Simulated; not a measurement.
# Ca_Al in AlN (P6_3mc), charge +1

One charge state (+1) of a substitutional impurity in AlN (P6_3mc), run in a cell of 72 host atoms with 1 Al taken out and 1 Ca put in.

Method: plane-wave PAW DFT, r2SCAN; relaxation and single points of a defect supercell at fixed charge in a uniform background.

Report form: the programs' logs are mostly left out.

## (1) Set-up

The cell holds 72 atoms: 35 Al, 36 N and 1 Ca. Cell: a = 9.320 Å, b = 9.320 Å, c = 9.956 Å, α = 90.0°, β = 90.0°, γ = 120.0°. It derives from AlN (space group P6_3mc). Nearest the centre at fractional (0.444, 0.556, 0.500): Ca34 at 0.00 Å, N11 at 1.89 Å, N43 at 1.89 Å, N35 at 1.89 Å, N40 at 1.90 Å, Al9 at 3.07 Å, Al13 at 3.07 Å, Al41 at 3.07 Å. The cell carries charge +1.

Coordinates:

The host's dielectric constants go in as inputs: (4.49, 4.49, 4.72) for the electrons alone, (8.15, 8.15, 9.65) with the ions, computed on the host (DFPT, PBEsol, on the r2SCAN cell), and a cell off the functional's own equilibrium shifts the ionic part.

The cell's shortest repeat is 9.3 Å.

## (2) Relaxing the atoms, r2SCAN

Each atom starts 0.05 Å or so off its site in a random direction: a symmetric start keeps its symmetry, and would miss off-centre moves and Jahn–Teller distortions. Forces are taken at one point at (¼, ¼, ¼). The cell holds 1 electron fewer than the neutral one, with a uniform background that keeps it neutral on the whole.

File qp1.relax/input.yaml:

```yaml
crystal:
  lattice:
    - [3.10652185, 3.0e-08, 0.0]
    - [-1.55326095, 2.69032682, 0.0]
    - [0.0, 0.0, 4.97823886]
  atoms:
    - { symbol: Al, position: [0.66666667, 0.33333333, 0.49920333] }
    - { symbol: Al, position: [0.33333333, 0.66666667, 0.99920333] }
    - { symbol: "N", position: [0.66666667, 0.33333333, 0.88079667] }
    - { symbol: "N", position: [0.33333333, 0.66666667, 0.38079667] }
  supercell: [3, 3, 2]
  defects: [{ substitution: { at: 33, symbol: Ca } }]
total_charge: 1
basis:
  ecutwfc: 500
  xc_grid: 2
hamiltonian:
  xc: r2scan
  pseudopotentials: { kind: paw, paw: { folder: soft_1 } }
kpoints:
  mp_grid: { grid: [1, 1, 1], shift: [0.25, 0.25, 0.25] }
scf:
  occupations: { method: fixed }
  max_iter: 80
output:
  forces: true
  charged_corrections: { epsilon: [4.49, 4.49, 4.72], static_epsilon: [8.15, 8.15, 9.65] }
relax:
  f_tol: 0.02
  max_steps: 80
  random_displacement: { amplitude: 0.05, seed: 9862 }
checkpoint:
  write: "../qp1.relax.run"
  compress: false
  write_wavefunctions: true
  write_every: 100000
```

Run with:

```bash
> dft run input.yaml --threads 4 --pin off --max-ram 7536MiB --backend cpu --events-out ev --progress --plain --runs-dir out
```

Wall time 100 s (4 threads of Intel Xeon Platinum 8259CL at 2.50GHz (Skylake/Cascade Lake), shared host); peak memory 1.6 GiB.

Residual by cycle:

cycle, log10 residual and a bar from the least value:
```
        1        2.3 ##############################
        8        0.4 #####################
       15       -0.4 ##################
       23       -0.7 ################
       30       -1.5 ############
       37        0.1 ####################
       44       -2.6 #######
       51       -4.1 
       58       -3.8 ##
       66       -4.2 
       73       -4.0 #
       80       -3.9 #
```

After 80 cycles the residual stands at 1.1e-4, against 0.0063 at cycle 41 and a least value of 6.4e-5. The cap of 80 cycles in the input ended the loop.

The program's message: “Error: did not converge after 80 iterations: dr2 = 1.12e-4 (threshold 1.00e-5), under the density mixer `msr1`, which `scf.mixing.algorithm: auto` chose by the deck's other keys (type `scf.mixing.algo …”

## (3) Geometry

The mend: a small smearing, so that levels that cross can share an electron.

qp1.relax_smeared/input.yaml, as its differences from qp1.relax/input.yaml of step 2:

```diff
@@ -22,3 +22,3 @@
 scf:
-  occupations: { method: fixed }
+  occupations: { method: fermi_dirac, width: 0.01 }
   max_iter: 80
@@ -32,3 +32,3 @@
 checkpoint:
-  write: "../qp1.relax.run"
+  write: "../qp1.relax_smeared.run"
   compress: false
```

Elapsed: 4.8 min, on 4 threads; peak memory 1.7 GiB.

Step by step:

```csv
step,energy less that of the first step (eV),largest force component (eV/Å)
1,0.0000,8.0970
2,-4.5493,3.5621
3,-6.0080,0.2481
4,-6.0288,0.1015
5,-6.0369,0.1215
6,-6.0400,0.0422
7,-6.0398,0.0419
8,-6.0400,0.0422
9,-6.0398,0.0428
10,-6.0401,0.0442
11,-6.0404,0.0073
12,-6.0404,0.0072
```

Relaxation steps 7, 9 were tried and not accepted.

The atoms that moved most (Å, from the sites as typed, ahead of the random displacement, the mean shift of all atoms taken out):

```csv
atom,dx,dy,dz,length
N35,0.312,-0.182,-0.108,0.377
N43,-0.018,0.305,-0.098,0.320
N11,-0.271,-0.135,-0.099,0.318
N40,0.005,-0.002,0.220,0.220
Ca34,0.042,-0.024,-0.141,0.150
Al33,0.068,-0.037,-0.086,0.116
N36,0.010,-0.005,0.090,0.091
Al41,-0.003,0.063,-0.065,0.090
```

The largest force component ends at 0.0072 eV/Å, within the tolerance of 0.02 eV/Å. The energy fell by 6.04 eV, counted from the randomly displaced start.

Neighbours of Ca34 at the end:

```csv
atom,distance (Å)
N35,2.178
N11,2.190
N43,2.192
N40,2.261
N36,2.847
Al33,3.040
Al9,3.059
Al41,3.059
```

## (4) Levels and charges at this geometry

Defect states can disperse in a cell of this size, so the energy is taken again at a 2×2×2 shifted mesh, on the relaxed structure. This run also reports how far each state near the gap is spread.

The sampling is now a 2×2×2 shifted mesh.

File qp1.point/input.yaml:

```yaml
crystal:
  checkpoint: "../qp1.relax_smeared.run"
  host: checkpoint
total_charge: 1
basis:
  ecutwfc: 500
  xc_grid: 2
hamiltonian:
  xc: r2scan
  pseudopotentials: { kind: paw, paw: { folder: soft_1 } }
kpoints:
  mp_grid: { grid: [2, 2, 2], shift: [0.5, 0.5, 0.5] }
scf:
  occupations: { method: fermi_dirac, width: 0.01 }
  max_iter: 80
output:
  forces: true
  eigenvalues: true
  charged_corrections:
    epsilon: [4.49, 4.49, 4.72]
    static_epsilon: [8.15, 8.15, 9.65]
    defect_position: [0.444444, 0.555556, 0.499602]
  eigenstates: { localisation: true }
  populations: true
  band_densities: [{ bands: [v1, v1] }, { bands: [c1, c1] }]
  write_density: true
  write_potential: true
  volumetric_format: npy
checkpoint:
  read: "../qp1.relax_smeared.run"
  write: "../qp1.point.run"
  compress: false
  write_wavefunctions: false
  write_every: 100000
```

Run time: 1.7 min. Hardware: 4 threads; peak memory 4 GiB; 5.8 min of CPU time.

Under r2SCAN at a 2×2×2 shifted mesh the largest force component on this structure is 0.20 eV/Å, so it isn't at rest in these settings.

From eigenstates.tsv, first k-point; energies on the run's zero. The participation number counts the atoms that a state is spread over, of 72; bands count from 0.

```csv
spin,band,energy (eV),occupation,participation,largest share on,share
both,141,6.578,2.00,36.9,N40,0.06
both,142,6.624,2.00,40.8,N31,0.05
both,143,6.686,2.00,40.9,N23,0.04
both,144,6.769,2.00,39.8,N43,0.06
both,145,6.830,2.00,13.9,N11,0.19
both,146,7.045,1.53,7.5,N40,0.33
both,147,7.125,0.00,7.5,N35,0.29
both,148,12.709,0.00,18.0,Ca34,0.19
both,149,12.908,0.00,30.0,Ca34,0.13
both,150,13.050,0.00,29.1,Ca34,0.14
both,151,13.102,0.00,49.3,Ca34,0.08
```

Valence electrons by atom (Löwdin), nearest atoms first, with the excess over far atoms of the same element, which can also hold differences between inequivalent host sites (the log counts sites from 0):

```csv
atom,distance from the centre (Å),electrons,excess
Ca34,0.15,8.158,-
N40,2.12,6.106,0.050
N11,2.20,6.037,-0.020
N43,2.21,6.034,-0.022
N35,2.27,6.006,-0.050
N36,2.99,6.040,-0.017
Al13,3.12,1.884,0.034
Al45,3.12,1.884,0.033
```

Electrostatic potential energy in the ac plane at fractional y = 0.556, through the centre, with atoms of Al and N and Ca within 0.45 Å of it. With pseudopotentials it is smooth inside the atoms' cores, unlike the true potential.

Ten even steps from '_' (-40 eV) to '@' (11 eV), each cell a mean:
```
%%**%%@@####@@@@@@####@@%%**%%@@@@%%##%%@@%%**%%@@@@
@@##****##%%@@@@@@%%##****##@@@@@@@@%%******%%@@@@@@
@@@@%%%%@@@@@@@@@@@@@@%%%%@@@@@@@@@@@@@@%%%%@@@@@@@@
@@@@@@@@@@@@@@@@@@@@@@@@@@@@@@@@@@@@@@@@@@@@@@@@@@@@
@@@@@@@@@@@@%%%%%%@@@@@@@@@@@@%%%%%%@@@@@@@@@@@@%%%%
%%@@####%%@@####%%%%**--==##%%####%%@@%%**%%@@%%####
%%**..__==%%%%##%%%%--____++%%%%%%%%##::__::##%%##%%
@@++____--%%@@@@@@@@++..::**@@@@@@@@##::__..##@@@@@@
@@%%++==##@@@@@@@@@@@@%%%%@@@@@@@@@@@@**==**@@@@@@@@
@@%%####%%@@@@@@@@@@@@%%%%@@@@@@@@@@@@%%####%%@@@@@@
%%**####**%%@@@@@@%%**----**%%@@@@@@##**%%##**%%@@@@
####@@@@####@@@@@@##..____::##@@@@%%**%%@@@@**%%@@@@
##**%%%%####@@@@@@**..____..**@@@@@@####@@%%**%%@@@@
@@##****##@@@@@@@@%%++::::++%%@@@@@@%%##****%%@@@@@@
@@@@@@%%@@@@@@@@@@@@%%####%%@@@@@@@@@@@@%%@@@@@@@@@@
@@@@@@@@@@@@@@@@@@@@@@@@@@@@@@@@@@@@@@@@@@@@@@@@@@@@
@@@@@@@@@@@@%%%%@@@@@@@@@@@@@@%%%%@@@@@@@@@@@@@@%%%%
%%@@%%##%%@@%%##%%@@%%++**%%@@%%##%%@@%%##%%@@%%####
%%**::..==%%%%##%%%%==__..++%%%%##%%%%--..::##%%####
@@++____--%%@@@@@@@@==__..++@@@@%%@@##::__..##@@@@@@
@@%%====##@@@@@@@@@@%%****%%@@@@@@@@@@**--++%%@@@@@@
@@%%####%%@@@@@@@@@@%%####%%@@@@@@@@@@%%##%%@@@@@@@@
%%**####**%%@@@@@@##**####**%%@@@@@@##**######@@@@@@
####@@@@%%##@@@@@@##%%@@@@####@@@@%%**%%@@@@**%%@@@@
```
Columns run along a (9.3 Å; values clipped at the 3rd and 97th percentile), rows up along c (10.0 Å). Atoms in or near the plane, at fractional coordinates: Al at (0.11, 0.50), N at (0.11, 0.19), Al at (0.11, 0.00), N at (0.11, 0.69), Ca at (0.45, 0.49), N at (0.45, 0.20), Al at (0.45, 0.00), N at (0.45, 0.71), Al at (0.79, 0.50), N at (0.78, 0.19), Al at (0.78, 0.00), N at (0.78, 0.69).

Valence density in the ac plane at fractional y = 0.556, through the centre, with atoms of Al and N and Ca within 0.45 Å of it. It is the smooth field of the valence electrons, not physical close to the nuclei.

Ten steps, logarithmic in the rise over the least value, from '_' (0.1 e/Å³) to '@' (5.8 e/Å³), each cell a mean:
```
==::____::--======--::____::========--..__..--======
--::....::--======--::....::--======--::..::--======
::::......::------::......::::------::......::------
............::::::::::::::::::::::............::::::
::::------::....::--==++====::::..::::------::::....
--++****++==::::--==**####**==::::--==******==--::::
==##%%%%##++--::--++##%%%%##++--::==**%%%%%%**==::::
==##%%%%##++--::--++##%%%%**==::::--**%%%%%%**==::::
--++####**==::....--++**++==::....::++**####++--....
::--++++==::..____..--====--..____..--==++==--::....
::::::::::::..____--**####++--____..::::::::::::....
--..____..::::::::++%%@@@@%%++::::::::..____::------
==::____::--------++%%@@@@%%++::------..__..--======
--::....::------::--**%%%%**--::------::..::--======
::::....::::--::::..--====--..::::::::......::------
............::::..............................::::::
::::----::::......::--==----::......::::----::::....
--++****++--::..::==**##**++==::..::==++**++==--::::
==##%%%%##++--::--++##%%%%##==--::--**##%%%%**==::::
==##%%%%##++--::--++##%%%%##==::::--**%%%%%%**==::::
--**####**==::..::--++##**++--....--++######++--....
::==++++==::..__..::--====--::......--==++++--::....
::::::::::::::..::::::::::::::::..::::::::::::::....
--..____..----------..____::--------::______::------
```
Columns run along a (9.3 Å), rows up along c (10.0 Å). Atoms in or near the plane, at fractional coordinates: Al at (0.11, 0.50), N at (0.11, 0.19), Al at (0.11, 0.00), N at (0.11, 0.69), Ca at (0.45, 0.49), N at (0.45, 0.20), Al at (0.45, 0.00), N at (0.45, 0.71), Al at (0.79, 0.50), N at (0.78, 0.19), Al at (0.78, 0.00), N at (0.78, 0.69).

From the caveats of place-levels on the r2SCAN run of this state at a 2×2×2 shifted mesh, each cut to its opening words:

- charge +1: it parts from the run at its places by a charge that spreads by about 1.8 Å along one vector (1.4 Å or more is wide), by its potential at epsilon [4.49, 4.49, [...]
- charge +1: its alignment with the host at atomic sites is doubtful: the mean over the far sites moves by -0.0919 eV from their farther parts to their nearer, more than [...]
- charge +1: its displacements don't fall off away from the defect: farther atoms stand 0.017 Å off the host's places

## (5) Results

```
charge                                                                 : +1
total moment                                                           : none, the run has no spin polarisation
energy over the lowest state of this charge, uncorrected               : 0.45 eV
energy gained in the first finished relaxation of this state as set up : 6.04 eV, from the randomly displaced start
largest displacement from the ideal sites                              : 0.38 Å
neighbours of Ca34                                                     : N 2.18, N 2.19, N 2.19, N 2.26, N 2.85, Al 3.04, Al 3.06, Al 3.06 Å
correction by place-levels, image charge and alignment (r2SCAN)        : 0.34 eV
move of Ca34 off its site                                              : 0.15 Å
states at the filling edge                                             : filled in part
```

In words: At charge +1 the cell relaxes by 6.04 eV from its start (a figure that depends in part on that start) in its first finished relaxation; after the last one (r2SCAN) atoms stand up to 0.38 Å from the ideal sites. place-levels (r2SCAN) holds charge +1 at 2 μB (lowest) and 0 μB (0.43 eV over the lowest), and puts (+1/0) at 0.18 eV above the valence top, with a gap of 4.88 eV. Another run of this charge, with another spin or start, lies 0.45 eV lower under r2SCAN at a 2×2×2 shifted mesh, so this is not the ground state. The energy fell by 6.040 eV from the randomly displaced start; against the sites as typed, N35 ends farthest off, by 0.38 Å, once the mean shift is taken out. Under r2SCAN at a 2×2×2 shifted mesh, some levels at the filling edge are filled in part, under a smearing of 0.01 eV. Fixed occupations did not converge here, and a width of 0.01 eV did. Keep in mind: r2SCAN makes the gap too small and tends to spread out bound carriers; force components of up to 0.20 eV/Å remain in a run at the final settings.

[Logs are printed without paths, hosts, clocks, repeated set-up lines and the standing remarks that a program may print on its own settings, such as how far it seeks lower states.]

[Hosts, paths, dates, database ids (printed as entryN), source tags and the programs' standing remarks are cut or masked in the printed files.]

[A defect's name tells the site on which it was built; relaxed atoms can leave that site.]

[For some hosts the program warned that the k-mesh of the response run may be too coarse for force constants and the static dielectric constant; such warnings are not shown here.]
